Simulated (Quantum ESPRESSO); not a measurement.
# ZrO2 (Cubic zirconia): modes at Γ and the response to a field, part 3 of 5

Which modes does ZrO2 (Cubic zirconia) have at the zone centre?

Quantum ESPRESSO 7.5; DFT PBE, scalar-relativistic, plane waves, GBRV ultrasoft pseudopotentials.

So far. Step 5 (Zone-centre response): The acoustic modes at Γ come out as far as 1.0 cm⁻¹ from zero, where they should vanish, a small numerical error; the Born charges miss their sum rule by 0.0013 e, which is good. Step 6 (Zone-centre analysis): The rule moves no optical mode by more than 0.1 cm⁻¹.

The database entry behind the starting cell differs from later determinations by our own check (about 0.5 % short), so it need not match the best structure at ambient conditions.

## 7. Check by a frozen phonon

The atoms are moved along one mode, by 0.015 Å at most in any Cartesian component, and the restoring forces give its frequency without the response code: a check of the response kernel of this functional.

frozen.in reads:

```
&CONTROL
  calculation = 'scf'
  prefix      = 'x'
  outdir      = './tmp'
  pseudo_dir  = './pseudo'
  tprnfor     = .true.
/
&SYSTEM
  ibrav       = 0
  nat         = 3
  ntyp        = 2
  ecutwfc     = 55.0
  ecutrho     = 440.0
  occupations = 'fixed'
  nbnd        = 14
/
&ELECTRONS
  conv_thr         = 1.0d-11
  mixing_beta      = 0.7
  electron_maxstep = 100
/
ATOMIC_SPECIES
 Zr     91.2240  Zr.upf
 O      15.9990  O.upf
CELL_PARAMETERS angstrom
    -2.558382504    0.000000000    2.558382504
     0.000000000    2.558382504    2.558382504
    -2.558382504    2.558382504    0.000000000
ATOMIC_POSITIONS crystal
 Zr     0.000000000   0.000000000   0.000000000
 O      0.747022435   0.752977565   0.747114486
 O      0.252977565   0.247022435   0.252885514
K_POINTS automatic
 8 8 8 0 0 0
```

Command:

```
> OMP_NUM_THREADS=1 mpirun -n 4 pw.x -nk 4 -in frozen.in > frozen.out
```

Log:

```text
[banner, memory and clock lines left out]
Program PWSCF v.7.5

     Message from routine setup:
     using ibrav=0 with symmetry is DISCOURAGED, use correct ibrav instead

     G-vector sticks info

     bravais-lattice index     =            0
     lattice parameter (alat)  =       6.8372  a.u.
     unit-cell volume          =     226.0076 (a.u.)^3
     number of atoms/cell      =            3
     number of atomic types    =            2
     number of electrons       =        24.00
     number of Kohn-Sham states=           14
     kinetic-energy cutoff     =      55.0000  Ry
     charge density cutoff     =     440.0000  Ry
     scf convergence threshold =      1.0E-11
     mixing beta               =       0.7000
     number of iterations used =            8  plain     mixing
     Exchange-correlation= SLA  PW   PBE  PBE
                           (   1   4   3   4   0   0   0)

     celldm(1)=   6.837217  celldm(2)=   0.000000  celldm(3)=   0.000000
     celldm(4)=   0.000000  celldm(5)=   0.000000  celldm(6)=   0.000000

     crystal axes: (cart. coord. in units of alat)
               a(1) = (  -0.707107   0.000000   0.707107 )
               a(2) = (   0.000000   0.707107   0.707107 )
               a(3) = (  -0.707107   0.707107   0.000000 )

     reciprocal axes: (cart. coord. in units 2 pi/alat)
               b(1) = ( -0.707107 -0.707107  0.707107 )
               b(2) = (  0.707107  0.707107  0.707107 )
               b(3) = ( -0.707107  0.707107 -0.707107 )

     PseudoPot. # 1 for Zr read from file:
     ./pseudo/Zr.upf
     Pseudo is Ultrasoft + core correction, Zval = 12.0
     Using radial grid of  887 points,  6 beta functions with:
                l(1) =   0
                l(2) =   0
                l(3) =   1
                l(4) =   1
                l(5) =   2
                l(6) =   2
     Q(r) pseudized with  6 coefficients,  rinner =    1.200   1.200   1.200
                                                       1.200   1.200

     PseudoPot. # 2 for O  read from file:
     ./pseudo/O.upf
     Pseudo is Ultrasoft + core correction, Zval =  6.0
     Using radial grid of  737 points,  5 beta functions with:
                l(1) =   0
                l(2) =   0
                l(3) =   1
                l(4) =   1
                l(5) =   2
     Q(r) pseudized with  8 coefficients,  rinner =    0.900   0.900   0.900
                                                       0.900   0.900

     atomic species   valence    mass     pseudopotential
     Zr               12.00    91.22400     Zr( 1.00)
     O                 6.00    15.99900     O ( 1.00)

      2 Sym. Ops., with inversion, found

   Cartesian axes

     site n.     atom                  positions (alat units)
         1        Zr     tau(   1) = (   0.0000000   0.0000000   0.0000000  )
         2        O      tau(   2) = (  -1.0565143   1.0607253   1.0606602  )
         3        O      tau(   3) = (  -0.3576992   0.3534883   0.3535534  )

     number of k points=   260

     Number of k-points >= 100: set verbosity='high' to print them.

     Dense  grid:    35149 G-vectors     FFT dimensions: (  45,  45,  45)

     Smooth grid:    12387 G-vectors     FFT dimensions: (  36,  36,  36)

     Check: negative core charge=   -0.000002

     Initial potential from superposition of free atoms

     starting charge      23.9978, renormalised to      24.0000

     negative rho (up, down):  5.966E-02 0.000E+00
     Starting wfcs are   21 randomized atomic wfcs

     per-process dynamical memory:    49.1 Mb

     Self-consistent Calculation

     iteration #  1     ecut=    55.00 Ry     beta= 0.70
     Davidson diagonalization with overlap
     ethr =  1.00E-02,  avg # of iterations =  2.0

     negative rho (up, down):  6.297E-02 0.000E+00

     total energy              =    -163.62274452 Ry
     estimated scf accuracy    <       1.16287461 Ry

     iteration #  2     ecut=    55.00 Ry     beta= 0.70
     Davidson diagonalization with overlap
     ethr =  4.85E-03,  avg # of iterations =  4.5

     negative rho (up, down):  6.253E-02 0.000E+00

     total energy              =    -163.47562035 Ry
     estimated scf accuracy    <       3.32892521 Ry

     iteration #  3     ecut=    55.00 Ry     beta= 0.70
     Davidson diagonalization with overlap
     ethr =  4.85E-03,  avg # of iterations =  3.0

     negative rho (up, down):  6.309E-02 0.000E+00

     total energy              =    -164.20380385 Ry
     estimated scf accuracy    <       0.03450236 Ry

     iteration #  4     ecut=    55.00 Ry     beta= 0.70
     Davidson diagonalization with overlap
     ethr =  1.44E-04,  avg # of iterations =  2.7

     negative rho (up, down):  6.445E-02 0.000E+00

     total energy              =    -164.19757001 Ry
     estimated scf accuracy    <       0.02045203 Ry

     iteration #  5     ecut=    55.00 Ry     beta= 0.70
     Davidson diagonalization with overlap
     ethr =  8.52E-05,  avg # of iterations =  2.4

     negative rho (up, down):  6.487E-02 0.000E+00

     total energy              =    -164.20311232 Ry
     estimated scf accuracy    <       0.00098376 Ry

     iteration #  6     ecut=    55.00 Ry     beta= 0.70
     Davidson diagonalization with overlap
     ethr =  4.10E-06,  avg # of iterations =  2.0

     negative rho (up, down):  6.474E-02 0.000E+00

     total energy              =    -164.20303349 Ry
     estimated scf accuracy    <       0.00034504 Ry

     iteration #  7     ecut=    55.00 Ry     beta= 0.70
     Davidson diagonalization with overlap
     ethr =  1.44E-06,  avg # of iterations =  2.2

     negative rho (up, down):  6.474E-02 0.000E+00

     total energy              =    -164.20310141 Ry
     estimated scf accuracy    <       0.00000055 Ry

     iteration #  8     ecut=    55.00 Ry     beta= 0.70
     Davidson diagonalization with overlap
     ethr =  2.29E-09,  avg # of iterations =  5.0

     negative rho (up, down):  6.476E-02 0.000E+00

     total energy              =    -164.20310141 Ry
     estimated scf accuracy    <       0.00000605 Ry

     iteration #  9     ecut=    55.00 Ry     beta= 0.70
     Davidson diagonalization with overlap
     ethr =  2.29E-09,  avg # of iterations =  4.6

     negative rho (up, down):  6.476E-02 0.000E+00

     total energy              =    -164.20310294 Ry
     estimated scf accuracy    <       0.00000026 Ry

     iteration # 10     ecut=    55.00 Ry     beta= 0.70
     Davidson diagonalization with overlap
     ethr =  1.09E-09,  avg # of iterations =  1.1

     negative rho (up, down):  6.475E-02 0.000E+00

     total energy              =    -164.20310291 Ry
     estimated scf accuracy    <       0.00000011 Ry

     iteration # 11     ecut=    55.00 Ry     beta= 0.70
     Davidson diagonalization with overlap
     ethr =  4.40E-10,  avg # of iterations =  2.1

     negative rho (up, down):  6.475E-02 0.000E+00

     total energy              =    -164.20310293 Ry
     estimated scf accuracy    <          5.8E-09 Ry

     iteration # 12     ecut=    55.00 Ry     beta= 0.70
     Davidson diagonalization with overlap
     ethr =  2.44E-11,  avg # of iterations =  3.9

     negative rho (up, down):  6.475E-02 0.000E+00

     total energy              =    -164.20310293 Ry
     estimated scf accuracy    <          4.2E-09 Ry

     iteration # 13     ecut=    55.00 Ry     beta= 0.70
     Davidson diagonalization with overlap
     ethr =  1.73E-11,  avg # of iterations =  2.2

     negative rho (up, down):  6.475E-02 0.000E+00

     total energy              =    -164.20310293 Ry
     estimated scf accuracy    <          6.7E-11 Ry

     iteration # 14     ecut=    55.00 Ry     beta= 0.70
     Davidson diagonalization with overlap
     ethr =  2.79E-13,  avg # of iterations =  2.8

     negative rho (up, down):  6.475E-02 0.000E+00

     End of self-consistent calculation

     Number of k-points >= 100: set verbosity='high' to print the bands.

     highest occupied, lowest unoccupied level (ev):    11.9937   15.3134

!    total energy              =    -164.20310293 Ry
     estimated scf accuracy    <          4.2E-13 Ry

     The total energy is the sum of the following terms:
     one-electron contribution =     -24.66338856 Ry
     hartree contribution      =      27.44100673 Ry
     xc contribution           =     -32.56466925 Ry
     ewald contribution        =    -134.41605186 Ry

     convergence has been achieved in  14 iterations

     negative rho (up, down):  6.475E-02 0.000E+00

     Forces acting on atoms (cartesian axes, Ry/au):

     atom    1 type  1   force =     0.00000000    0.00000000    0.00000000
     atom    2 type  2   force =    -0.01039523   -0.00016303    0.00000510
     atom    3 type  2   force =     0.01039523    0.00016303   -0.00000510

     Total force =     0.014703     Total SCF correction =     0.000000

     XML data file, charge density, pseudopotentials, collected wavefunctions
```

Run time: 35 s. Hardware: 4 MPI ranks of Arm Neoverse V2, shared host; 2.3 min of CPU time.

Numbers from this step:

* gap on the k-mesh: 3.320 eV
* frequency from the forces: 550.3 cm⁻¹
* frequency from linear response: 550 cm⁻¹

The forces give 550.3 cm⁻¹ against 550.0 cm⁻¹ from linear response after the sum rule.

## 8. A frozen mode

The atoms are moved along one mode, by 0.015 Å at most in any Cartesian component, and the restoring forces give its frequency without the response code: a check of the response kernel of this functional.

frozen.in, as its differences from that of step 7:

```diff
@@ -29,5 +29,5 @@
 ATOMIC_POSITIONS crystal
- Zr     0.000000000   0.000000000   0.000000000
- O      0.747022435   0.752977565   0.747114486
- O      0.252977565   0.247022435   0.252885514
+ Zr     0.001179866  -0.000914508  -0.001142015
+ O      0.746635994   0.752606947   0.753256133
+ O      0.246635994   0.252606947   0.253256133
 K_POINTS automatic
```

Log:

```text
[banner, memory and clock lines left out]
Program PWSCF v.7.5

     G-vector sticks info

     bravais-lattice index     =            0
     lattice parameter (alat)  =       6.8372  a.u.
     unit-cell volume          =     226.0076 (a.u.)^3
     number of atoms/cell      =            3
     number of atomic types    =            2
     number of electrons       =        24.00
     number of Kohn-Sham states=           14
     kinetic-energy cutoff     =      55.0000  Ry
     charge density cutoff     =     440.0000  Ry
     scf convergence threshold =      1.0E-11
     mixing beta               =       0.7000
     number of iterations used =            8  plain     mixing
     Exchange-correlation= SLA  PW   PBE  PBE
                           (   1   4   3   4   0   0   0)

     celldm(1)=   6.837217  celldm(2)=   0.000000  celldm(3)=   0.000000
     celldm(4)=   0.000000  celldm(5)=   0.000000  celldm(6)=   0.000000

     crystal axes: (cart. coord. in units of alat)
               a(1) = (  -0.707107   0.000000   0.707107 )
               a(2) = (   0.000000   0.707107   0.707107 )
               a(3) = (  -0.707107   0.707107   0.000000 )

     reciprocal axes: (cart. coord. in units 2 pi/alat)
               b(1) = ( -0.707107 -0.707107  0.707107 )
               b(2) = (  0.707107  0.707107  0.707107 )
               b(3) = ( -0.707107  0.707107 -0.707107 )

     PseudoPot. # 1 for Zr read from file:
     ./pseudo/Zr.upf
     Pseudo is Ultrasoft + core correction, Zval = 12.0
     Using radial grid of  887 points,  6 beta functions with:
                l(1) =   0
                l(2) =   0
                l(3) =   1
                l(4) =   1
                l(5) =   2
                l(6) =   2
     Q(r) pseudized with  6 coefficients,  rinner =    1.200   1.200   1.200
                                                       1.200   1.200

     PseudoPot. # 2 for O  read from file:
     ./pseudo/O.upf
     Pseudo is Ultrasoft + core correction, Zval =  6.0
     Using radial grid of  737 points,  5 beta functions with:
                l(1) =   0
                l(2) =   0
                l(3) =   1
                l(4) =   1
                l(5) =   2
     Q(r) pseudized with  8 coefficients,  rinner =    0.900   0.900   0.900
                                                       0.900   0.900

     atomic species   valence    mass     pseudopotential
     Zr               12.00    91.22400     Zr( 1.00)
     O                 6.00    15.99900     O ( 1.00)

     No symmetry found

   Cartesian axes

     site n.     atom                  positions (alat units)
         1        Zr     tau(   1) = (  -0.0000268  -0.0014542   0.0001876  )
         2        O      tau(   2) = (  -1.0605839   1.0648060   1.0601249  )
         3        O      tau(   3) = (  -0.3534771   0.3576992   0.3530181  )

     number of k points=   260

     Number of k-points >= 100: set verbosity='high' to print them.

     Dense  grid:    35149 G-vectors     FFT dimensions: (  45,  45,  45)

     Smooth grid:    12387 G-vectors     FFT dimensions: (  36,  36,  36)

     Check: negative core charge=   -0.000002

     Initial potential from superposition of free atoms

     starting charge      23.9978, renormalised to      24.0000

     negative rho (up, down):  5.984E-02 0.000E+00
     Starting wfcs are   21 randomized atomic wfcs

     per-process dynamical memory:    46.9 Mb

     Self-consistent Calculation

     iteration #  1     ecut=    55.00 Ry     beta= 0.70
     Davidson diagonalization with overlap
     ethr =  1.00E-02,  avg # of iterations =  2.0

     negative rho (up, down):  6.288E-02 0.000E+00

     total energy              =    -163.62323525 Ry
     estimated scf accuracy    <       1.16235343 Ry

     iteration #  2     ecut=    55.00 Ry     beta= 0.70
     Davidson diagonalization with overlap
     ethr =  4.84E-03,  avg # of iterations =  4.5

     negative rho (up, down):  6.252E-02 0.000E+00

     total energy              =    -163.47801722 Ry
     estimated scf accuracy    <       3.32090996 Ry

     iteration #  3     ecut=    55.00 Ry     beta= 0.70
     Davidson diagonalization with overlap
     ethr =  4.84E-03,  avg # of iterations =  3.0

     negative rho (up, down):  6.305E-02 0.000E+00

     total energy              =    -164.20403582 Ry
     estimated scf accuracy    <       0.03451382 Ry

     iteration #  4     ecut=    55.00 Ry     beta= 0.70
     Davidson diagonalization with overlap
     ethr =  1.44E-04,  avg # of iterations =  2.7

     negative rho (up, down):  6.436E-02 0.000E+00

     total energy              =    -164.19785206 Ry
     estimated scf accuracy    <       0.02022828 Ry

     iteration #  5     ecut=    55.00 Ry     beta= 0.70
     Davidson diagonalization with overlap
     ethr =  8.43E-05,  avg # of iterations =  2.3

     negative rho (up, down):  6.477E-02 0.000E+00

     total energy              =    -164.20334873 Ry
     estimated scf accuracy    <       0.00095588 Ry

     iteration #  6     ecut=    55.00 Ry     beta= 0.70
     Davidson diagonalization with overlap
     ethr =  3.98E-06,  avg # of iterations =  2.0

     negative rho (up, down):  6.466E-02 0.000E+00

     total energy              =    -164.20326728 Ry
     estimated scf accuracy    <       0.00035192 Ry

     iteration #  7     ecut=    55.00 Ry     beta= 0.70
     Davidson diagonalization with overlap
     ethr =  1.47E-06,  avg # of iterations =  2.2

     negative rho (up, down):  6.465E-02 0.000E+00

     total energy              =    -164.20333141 Ry
     estimated scf accuracy    <       0.00000204 Ry

     iteration #  8     ecut=    55.00 Ry     beta= 0.70
     Davidson diagonalization with overlap
     ethr =  8.50E-09,  avg # of iterations =  4.9

     negative rho (up, down):  6.466E-02 0.000E+00

     total energy              =    -164.20333401 Ry
     estimated scf accuracy    <       0.00000295 Ry

     iteration #  9     ecut=    55.00 Ry     beta= 0.70
     Davidson diagonalization with overlap
     ethr =  8.50E-09,  avg # of iterations =  1.0

     negative rho (up, down):  6.467E-02 0.000E+00

     total energy              =    -164.20333327 Ry
     estimated scf accuracy    <       0.00000167 Ry

     iteration # 10     ecut=    55.00 Ry     beta= 0.70
     Davidson diagonalization with overlap
     ethr =  6.95E-09,  avg # of iterations =  2.3

     negative rho (up, down):  6.467E-02 0.000E+00

     total energy              =    -164.20333372 Ry
     estimated scf accuracy    <       0.00000004 Ry

     iteration # 11     ecut=    55.00 Ry     beta= 0.70
     Davidson diagonalization with overlap
     ethr =  1.54E-10,  avg # of iterations =  3.5

     negative rho (up, down):  6.467E-02 0.000E+00

     total energy              =    -164.20333371 Ry
     estimated scf accuracy    <       0.00000007 Ry

     iteration # 12     ecut=    55.00 Ry     beta= 0.70
     Davidson diagonalization with overlap
     ethr =  1.54E-10,  avg # of iterations =  2.3

     negative rho (up, down):  6.466E-02 0.000E+00

     total energy              =    -164.20333371 Ry
     estimated scf accuracy    <          4.1E-09 Ry

     iteration # 13     ecut=    55.00 Ry     beta= 0.70
     Davidson diagonalization with overlap
     ethr =  1.72E-11,  avg # of iterations =  3.7

     negative rho (up, down):  6.466E-02 0.000E+00

     total energy              =    -164.20333371 Ry
     estimated scf accuracy    <          1.6E-09 Ry

     iteration # 14     ecut=    55.00 Ry     beta= 0.70
     Davidson diagonalization with overlap
     ethr =  6.58E-12,  avg # of iterations =  2.0

     negative rho (up, down):  6.466E-02 0.000E+00

     total energy              =    -164.20333371 Ry
     estimated scf accuracy    <          6.4E-11 Ry

     iteration # 15     ecut=    55.00 Ry     beta= 0.70
     Davidson diagonalization with overlap
     ethr =  2.67E-13,  avg # of iterations =  3.7

     negative rho (up, down):  6.466E-02 0.000E+00

     total energy              =    -164.20333371 Ry
     estimated scf accuracy    <          1.4E-11 Ry

     iteration # 16     ecut=    55.00 Ry     beta= 0.70
     Davidson diagonalization with overlap
     ethr =  1.00E-13,  avg # of iterations =  2.0

     negative rho (up, down):  6.466E-02 0.000E+00

     End of self-consistent calculation

     Number of k-points >= 100: set verbosity='high' to print the bands.

     highest occupied, lowest unoccupied level (ev):    11.9931   15.3140

!    total energy              =    -164.20333371 Ry
     estimated scf accuracy    <          4.8E-14 Ry

     The total energy is the sum of the following terms:
     one-electron contribution =     -24.66250811 Ry
     hartree contribution      =      27.44032759 Ry
     xc contribution           =     -32.56478916 Ry
     ewald contribution        =    -134.41636404 Ry

     convergence has been achieved in  16 iterations

     negative rho (up, down):  6.466E-02 0.000E+00

     Forces acting on atoms (cartesian axes, Ry/au):

     atom    1 type  1   force =     0.00006047    0.00328479   -0.00042427
     atom    2 type  2   force =    -0.00006860   -0.00164310    0.00021760
     atom    3 type  2   force =     0.00000813   -0.00164169    0.00020667

     Total force =     0.004058     Total SCF correction =     0.000000

     XML data file, charge density, pseudopotentials, collected wavefunctions
```

Run time: 39 s. Hardware: 4 MPI ranks.

This step gave:

| Quantity | Value |
| --- | --- |
| gap on the k-mesh | 3.321 eV |
| frequency from the forces | 218.7 cm⁻¹ |
| frequency from linear response | 218.2 cm⁻¹ |

The forces give 218.7 cm⁻¹ against 218.2 cm⁻¹ from linear response after the sum rule.

(Continued in part 4 of 5.)

[Host names and launcher messages were left out of these logs when they were recorded.]

[Logs are printed without paths, hosts, clocks, repeated set-up lines and the standing remarks that a program may print on its own settings, such as how far it seeks lower states.]

[Hosts, paths, dates, database ids (printed as entryN), source tags and the programs' standing remarks are cut or masked in the printed files.]
